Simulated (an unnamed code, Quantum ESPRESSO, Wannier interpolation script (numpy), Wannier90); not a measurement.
# Turning the moments of FeNi

The moments of FeNi are set along different axes. Does the Hall vector follow them, and does its size change?

Program: the unnamed code. Level of theory: PBE, plane waves, spinors with spin–orbit coupling; Wannier interpolation. Results are calculated unless marked as measured.

This is a report of a sequence of runs, with most program output left out.

### 1. Set-up

The structure is trigonal, space group R-3m (No. 166). The conventional cell has a = 2.516 Å, b = 2.516 Å, c = 12.395 Å, α = 90.00°, β = 90.00°, γ = 120.00°. Fe has 6 Fe at 2.52 Å and 6 Ni at 2.53 Å nearest. Ni has 6 Ni at 2.52 Å and 6 Fe at 2.53 Å nearest. Farther neighbours are not listed.

The cell is taken from the Materials Project. The cell comes from a database of computed structures and need not be a phase that has been made.

### 2. SCF on spinors, the unnamed code

Anomalous and spin Hall currents need spin–orbit coupling here, so the states are spinors from the start. The run fixes the density and the energy scale for the windows of the Wannier step. With the coupling on, the direction of the moments lowers the symmetry and decides which components may be finite. A path through the zone is solved too, as a test for the model.

Starting order: parallel moments, majority spin along (0.00, 0.00, 1.00).

input.yaml

```yaml
crystal:
  lattice:
    - [1.2579322376, 0.726267516, 4.1316480627]
    - [-1.2579322376, 0.726267516, 4.1316480627]
    - [0.0, -1.452535032, 4.1316480627]
  atoms:
    - { symbol: Fe, position: [0.0, 0.0, 0.0], spin: 2.8, spin_axis: [0.0, 0.0, 1.0] }
    - { symbol: Ni, position: [0.5, 0.5, 0.5], spin: 1.0, spin_axis: [0.0, 0.0, 1.0] }
kpoints:
  mp_grid: { grid: [10, 10, 10] }
  band_path:
    path:
      - [0.0, 0.0, 0.0]
      - [0.5, 0.5, 0.5]
      - [0.8127338969, 0.1872661031, 0.5]
      - [0.5, -0.1872661031, 0.1872661031]
      - [0.5, 0.0, 0.0]
      - [0.0, 0.0, 0.0]
    npoints: 15
scf:
  occupations: { method: fermi_dirac, width: 0.05 }
  n_extra_bands: 20
  max_iter: 120
hamiltonian:
  xc: pbe
  pseudopotentials: { kind: nc_fr }
magnetization:
  noncollinear: true
  spin_orbit: true
basis:
  ecutwfc: 1070.0
output:
  write_bands: true
  eigenvalues: true
checkpoint:
  write: ck
```

On the command line:

```sh
$ dft run input.yaml --threads 2 --pin off --max-ram 6144MiB --backend cpu --events-out ev --progress --plain --runs-dir out
```

Wall time 83 s (2 threads of Arm Neoverse V2, shared host); peak memory 0.83 GiB; 2.8 min of CPU time.

This step gave:

| Property | Result |
| --- | --- |
| Fermi energy | 18.37 eV |
| magnetization | 3.348 μB |

The run ends ferromagnetic, in the typed pattern.

The cutoff lies under the one recommended for these potentials, to save time; total energies need not be converged at it.

### 3. Overlaps and projections

The dense sums are done on a tight-binding model made from this coarse mesh. The frozen window covers the Fermi energy, where the model has to be best; the outer window reaches high to give the trial orbitals states to project on.

Trial orbitals: Fe 4s, Fe 4p, Fe 3d, Ni 4s, Ni 4p and Ni 3d (36 spinor functions). The windows are counted from the Fermi energy of the run before: outer to 48.0 eV above it, frozen to 3.0 eV.

input.yaml, the sections that differ from step 2:

```yaml
kpoints:
  mp_grid: { grid: [10, 10, 10] }
checkpoint:
  read: ck
  post_process_only: true
output:
  wannier:
    kmesh: [6, 6, 6]
    projections:
      - { species: Fe, l: s, shell: 4 }
      - { species: Fe, l: p, shell: 4 }
      - { species: Fe, l: d, shell: 3 }
      - { species: Ni, l: s, shell: 4 }
      - { species: Ni, l: p, shell: 4 }
      - { species: Ni, l: d, shell: 3 }
    seedname: w
    disentanglement:
      window: [9.33, 66.37]
      frozen_window: [9.33, 21.37]
      conv_tol: 1.0e-07
      mix: 1.0
    minimise: true
    conv_tol: 1.0e-05
    max_iter: 1500
    write_tb: true
    ahc: { kmesh: [24, 24, 24], sigma_tolerance_s_per_cm: 50.0 }
# crystal, scf, hamiltonian, magnetization, basis: as in step 2
```

Elapsed: 13 min, on 2 threads; peak memory 2.7 GiB; 26 min of CPU time.

This step gave:

| Item | Value |
| --- | --- |
| gauge-invariant spread | 20.02 Å² |
| total spread | 25.55 Å² |
| line searches of the spread | 47 |
| subspace iterations | 77 |
| mean miss of frozen states between mesh points | 0.005893 eV |

### 4. Berry-phase sums

Now the model is summed over the zone. Several meshes show the convergence; the finer ones use the symmetry of the state to skip equivalent points.

A script picks the subspace from the projections, lowers the spread by a short descent, and takes spin and orbital operators from the orthonormalised projections. Pairs of states closer than 0.02 eV are damped in the spin and orbital sums (the key broadening serves the optics alone). Meshes are rounded to multiples of the Wannier mesh, and the results are averaged over the point group, which imposes its zeros and equalities. The tops of the windows are set anew from the energies on the Wannier mesh. Vectors are given as (σ_yz, σ_zx, σ_xy). The axis is that of the majority spin, which the programs print as a positive magnetization (up less down electrons); the magnetic moment of electrons points against their spin, so papers that count along it give the other sign.

berry.in

```
seed = w
model = projections
fermi_energy = 18.36833
temperature = 300
threads = 2
electrons = 18
moments = 0.000 -0.000 2.583  0.000 -0.000 0.751
meshes = 18 18 18  30 30 30  48 48 48
reduce_mesh = true
outer_window = 9.33 64.16
frozen_window = 9.33 21.37
subspace_iterations = 15
spread_steps = 150
start = atomic
broadening = 0.2
plane = -0.5 -0.0 -0.5  1 0 0  0 0 1
plane_points = 61
node_window = 0.2
node_mesh = 14
tight_binding_limit = true
bands_file = bands.tsv
path = 0 0 0  0.5 0.5 0.5  0.8127339 0.1872661 0.5  0.5 -0.1872661 0.1872661  0.5 -0 0  0 0 0
check_window = 1.5
```

On the command line:

```sh
$ python berry.py berry.in
```

It took 1.7 min on 2 threads; peak memory 0.98 GiB.

The model follows the run's bands within 1.5 eV of the Fermi energy to 4.8 meV r.m.s. and 46 meV at worst, inside the 50 and 400 meV that were set as limits.

On the meshes from coarse to fine the Hall conductivity along the spin axis at 300 K reads -656, -679 and -582 S/cm. The last step changes it by about 16 %, so the sum is not converged.

On the meshes from coarse to fine the spin Hall component z:xy at 300 K reads -188, -214 and -144 (hbar/e) S/cm. The last step changes it by about 49 %, so the sum is not converged.

T = 300 K, mesh [48, 48, 48]. Anomalous Hall conductivity, xy against shift of the Fermi energy, zero at the neutral filling:

```
shift of the Fermi energy (eV)  anomalous Hall conductivity, xy (S/cm)
                         -1.50                                    -615
                         -1.35                                    -144
                         -1.20                                    -913
                         -1.05                                   -1491
                         -0.95                                   -1721
                         -0.80                                   -2023
                         -0.65                                    -610
                         -0.50                                    -882
                         -0.35                                    -426
                         -0.20                                    -169
                         -0.05                                    -404
                          0.00                                    -582
                          0.05                                    -396
                          0.20                                    -193
                          0.35                                    -147
                          0.50                                    -195
                          0.65                                     212
                          0.80                                    43.4
                          0.95                                    -185
                          1.05                                    -309
                          1.20                                    -200
                          1.35                                    -244
                          1.50                                     155
```

T = 300 K, mesh [48, 48, 48]. Table of spin Hall conductivity, z:xy by shift of the Fermi energy, zero at the neutral filling:

```
shift of the Fermi energy (eV)  spin Hall conductivity, z:xy ((hbar/e) S/cm)
                         -1.50                                          -404
                         -1.40                                          -6.7
                         -1.35                                           158
                         -1.25                                           287
                         -1.20                                           293
                         -1.10                                           522
                         -1.00                                          1092
                         -0.95                                          1128
                         -0.85                                          1056
                         -0.75                                           707
                         -0.70                                           579
                         -0.60                                           439
                         -0.55                                           326
                         -0.45                                           100
                         -0.35                                          89.2
                         -0.30                                           114
                         -0.20                                           146
                         -0.10                                           108
                         -0.05                                         -12.5
                          0.00                                          -144
                          0.05                                          -113
                          0.10                                           -21
                          0.20                                         -39.6
                          0.30                                          -121
                          0.35                                         -98.1
                          0.45                                         -64.6
                          0.55                                           4.1
                          0.60                                           134
                          0.70                                           247
                          0.75                                           195
                          0.85                                          92.9
                          0.95                                            16
                          1.00                                           -30
                          1.10                                         -12.2
                          1.20                                           3.8
                          1.25                                           4.9
                          1.35                                          35.9
                          1.40                                          30.6
                          1.50                                          48.9
```

### 5. SCF on spinors, the unnamed code

The moments are set along another axis, and the chain is run anew.

Starting order: parallel moments, majority spin along (1.00, 0.00, 0.00).

input.yaml, the sections that differ from step 3:

```yaml
crystal:
  lattice:
    - [1.2579322376, 0.726267516, 4.1316480627]
    - [-1.2579322376, 0.726267516, 4.1316480627]
    - [0.0, -1.452535032, 4.1316480627]
  atoms:
    - { symbol: Fe, position: [0.0, 0.0, 0.0], spin: 2.8, spin_axis: [1.0, 0.0, 0.0] }
    - { symbol: Ni, position: [0.5, 0.5, 0.5], spin: 1.0, spin_axis: [1.0, 0.0, 0.0] }
kpoints:
  mp_grid: { grid: [10, 10, 10] }
  band_path:
    path:
      - [0.0, 0.0, 0.0]
      - [0.5, 0.5, 0.5]
      - [0.8127338969, 0.1872661031, 0.5]
      - [0.5, -0.1872661031, 0.1872661031]
      - [0.5, 0.0, 0.0]
      - [0.0, 0.0, 0.0]
    npoints: 15
output:
  write_bands: true
  eigenvalues: true
checkpoint:
  write: ck
# scf, hamiltonian, magnetization, basis: as in step 3
```

On the command line:

```sh
$ dft run input.yaml --threads 2 --pin off --max-ram 6144MiB --backend cpu --events-out ev --progress --plain --runs-dir out
```

The job ended after 3 min (2 threads; peak memory 1.5 GiB; 6 min of CPU time).

Numbers from this step:

```yaml
fermi_energy: 18.37 eV
magnetization: 3.348 μB
```

The run ends ferromagnetic, in the typed pattern.

### 6. The Wannier set

The Wannier step is made anew for this run.

Trial orbitals: Fe 4s, Fe 4p, Fe 3d, Ni 4s, Ni 4p and Ni 3d (36 spinor functions). The windows are counted from the Fermi energy of the run before: outer to 48.0 eV above it, frozen to 3.0 eV.

input.yaml, the sections that differ from step 5:

```yaml
kpoints:
  mp_grid: { grid: [10, 10, 10] }
checkpoint:
  read: ck
  post_process_only: true
output:
  wannier:
    kmesh: [6, 6, 6]
    projections:
      - { species: Fe, l: s, shell: 4 }
      - { species: Fe, l: p, shell: 4 }
      - { species: Fe, l: d, shell: 3 }
      - { species: Ni, l: s, shell: 4 }
      - { species: Ni, l: p, shell: 4 }
      - { species: Ni, l: d, shell: 3 }
    seedname: w
    disentanglement: { window: [9.33, 66.37], frozen_window: [9.33, 21.37] }
# crystal, scf, hamiltonian, magnetization, basis: as in step 5
```

It took 5.3 min on 2 threads; peak memory 2.4 GiB.

The run warns that some states missed the solver's threshold; the test on the path below shows whether that reached the model.

The run wrote the overlaps, projections and energies for the next step.

### 7. Berry-phase sums

The script again builds its own model from the overlaps and sums it.

berry.in

```
seed = w
model = projections
fermi_energy = 18.36891
temperature = 300
threads = 2
electrons = 18
moments = 2.583 0.000 0.000  0.750 -0.000 -0.000
meshes = 12 12 12  30 30 30  42 42 42
reduce_mesh = true
outer_window = 9.33 64.16
frozen_window = 9.33 21.37
subspace_iterations = 15
spread_steps = 150
start = atomic
l_leaves_out = 2 5  # p shells of the metals
broadening = 0.1
plane = -0.0 -0.5 -0.5  0 1 0  0 0 1
plane_points = 61
node_window = 0.2
node_mesh = 14
tight_binding_limit = true
bands_file = bands.tsv
path = 0 0 0  0.5 0.5 0.5  0.8127339 0.1872661 0.5  0.5 -0.1872661 0.1872661  0.5 -0 0  0 0 0
check_window = 1.5
```

On the command line:

```sh
$ python berry.py berry.in
```

Wall time 2 min (2 threads); peak memory 0.98 GiB; 2.9 min of CPU time.

The model follows the run's bands within 1.5 eV of the Fermi energy to 4.9 meV r.m.s. and 46 meV at worst, inside the 50 and 400 meV that were set as limits.

On the meshes from coarse to fine the Hall conductivity along the spin axis at 300 K reads -502, -588 and -382 S/cm. The last step changes it by about 54 %, so the sum is not converged.

On the meshes from coarse to fine the spin Hall component x:yz at 300 K reads -139, -169 and -64 (hbar/e) S/cm. The last step changes it by about 164 %, so the sum is not converged.

T = 300 K, mesh [42, 42, 42]. The anomalous Hall conductivity, yz by shift of the Fermi energy, zero at the neutral filling:

shift of the Fermi energy (eV), anomalous Hall conductivity, yz (S/cm) and a bar from the least value:
```
    -1.50        267 ##############################
    -1.40        -92 ##########################
    -1.30      -1101 ###############
    -1.20      -1683 #########
    -1.10      -2066 #####
    -1.00      -2544 
    -0.90      -1723 #########
    -0.80      -1420 ############
    -0.65       -886 ##################
    -0.55       -633 ####################
    -0.45       -472 ######################
    -0.35       -213 #########################
    -0.25        -71 ##########################
    -0.15       -171 #########################
    -0.05       -337 ########################
     0.00       -382 #######################
     0.05       -451 ######################
     0.15       -948 #################
     0.25       -196 #########################
     0.35       -157 #########################
     0.45       -253 ########################
     0.55       -224 #########################
     0.65       -219 #########################
     0.80       -365 #######################
     0.90       -174 #########################
     1.00         35 ############################
     1.10         -8 ###########################
     1.20        -34 ###########################
     1.30         57 ############################
     1.40       -128 ##########################
     1.50       -268 ########################
```

T = 300 K, mesh [42, 42, 42]. Table of spin Hall conductivity, x:yz by shift of the Fermi energy, zero at the neutral filling:

```
shift of the Fermi energy (eV)  spin Hall conductivity, x:yz ((hbar/e) S/cm)
                         -1.50                                         -91.8
                         -1.35                                          -271
                         -1.20                                          -158
                         -1.05                                           571
                         -0.95                                           884
                         -0.80                                           553
                         -0.65                                           259
                         -0.50                                           313
                         -0.35                                           105
                         -0.20                                          12.5
                         -0.05                                         -78.6
                          0.00                                         -63.9
                          0.05                                         -65.5
                          0.20                                          52.1
                          0.35                                          47.4
                          0.50                                            34
                          0.65                                          24.9
                          0.80                                         -27.5
                          0.95                                          90.1
                          1.05                                           111
                          1.20                                          50.7
                          1.35                                          68.5
                          1.50                                           8.3
```

### 8. Side by side

```
                          run  Hall conductivity along the spin axis (S/cm)  miss along the path near the Fermi energy, r.m.s. (eV)  Hall vector (S/cm)  core-minutes
spin along (0.00, 0.00, 1.00)                                          -582                                                 0.00480        (0, 0, -582)            32
spin along (1.00, 0.00, 0.00)                                          -382                                                 0.00486        (-382, 0, 0)            21
```

### 9. Results

| Item | Value |
| --- | --- |
| Hall conductivity along the spin axis, spin along (0.00, 0.00, 1.00) | -582 S/cm, in doubt |
| Hall conductivity along the spin axis, spin along (1.00, 0.00, 0.00) | -382 S/cm, in doubt |

**Reading.** The part along the spin axis is -582 and -382 S/cm for the axes in turn; the spread, 200, is no larger than the last mesh step of the sums (205), so no anisotropy is resolved. In doubt for spin along (0.00, 0.00, 1.00): the Hall value (not converged in the mesh) and the spin Hall value (not converged in the mesh; on the coarsest mesh the averaging over the point group removed a part that isn't small against it). In doubt for spin along (1.00, 0.00, 0.00): the Hall value (not converged in the mesh) and the spin Hall value (not converged in the mesh; on the coarsest mesh the averaging over the point group removed a part that isn't small against it). The key l_leaves_out is set in some of the runs alone, so the orbital Hall values in their logs rest on different operators. Some of the Wannier steps also ran the program's own minimisation, which adds to their cost and isn't used in the sums. The free energy is lowest for spin along (1.00, 0.00, 0.00), by 0.055 meV a cell; on these meshes that difference is a rough guide at best. Only the intrinsic part is computed; wherever there are carriers, scattering adds side-jump and skew parts of either sign. The typed magnetic state was kept; it was not shown to be the lowest, and a real sample may order otherwise. The cell comes from a database of computed structures and need not be a phase that has been made.

[Logs and program files are shortened in this print: banners, set-up blocks, solver, clock and traceback lines can be left out without a mark of their own.]

[Logs are printed without paths, hosts, clocks, repeated set-up lines and the standing remarks that a program may print on its own settings, such as how far it seeks lower states.]

[Hosts, paths, dates, database ids (printed as entryN), source tags and the programs' standing remarks are cut or masked in the printed files.]

[Where a cell is said to come from a database of computed structures, the database is the Materials Project.]

[Lattice constants of own cells that a recipe calls measured were typed without a cited source.]

[This study's Quantum ESPRESSO runs used version 7.5.]
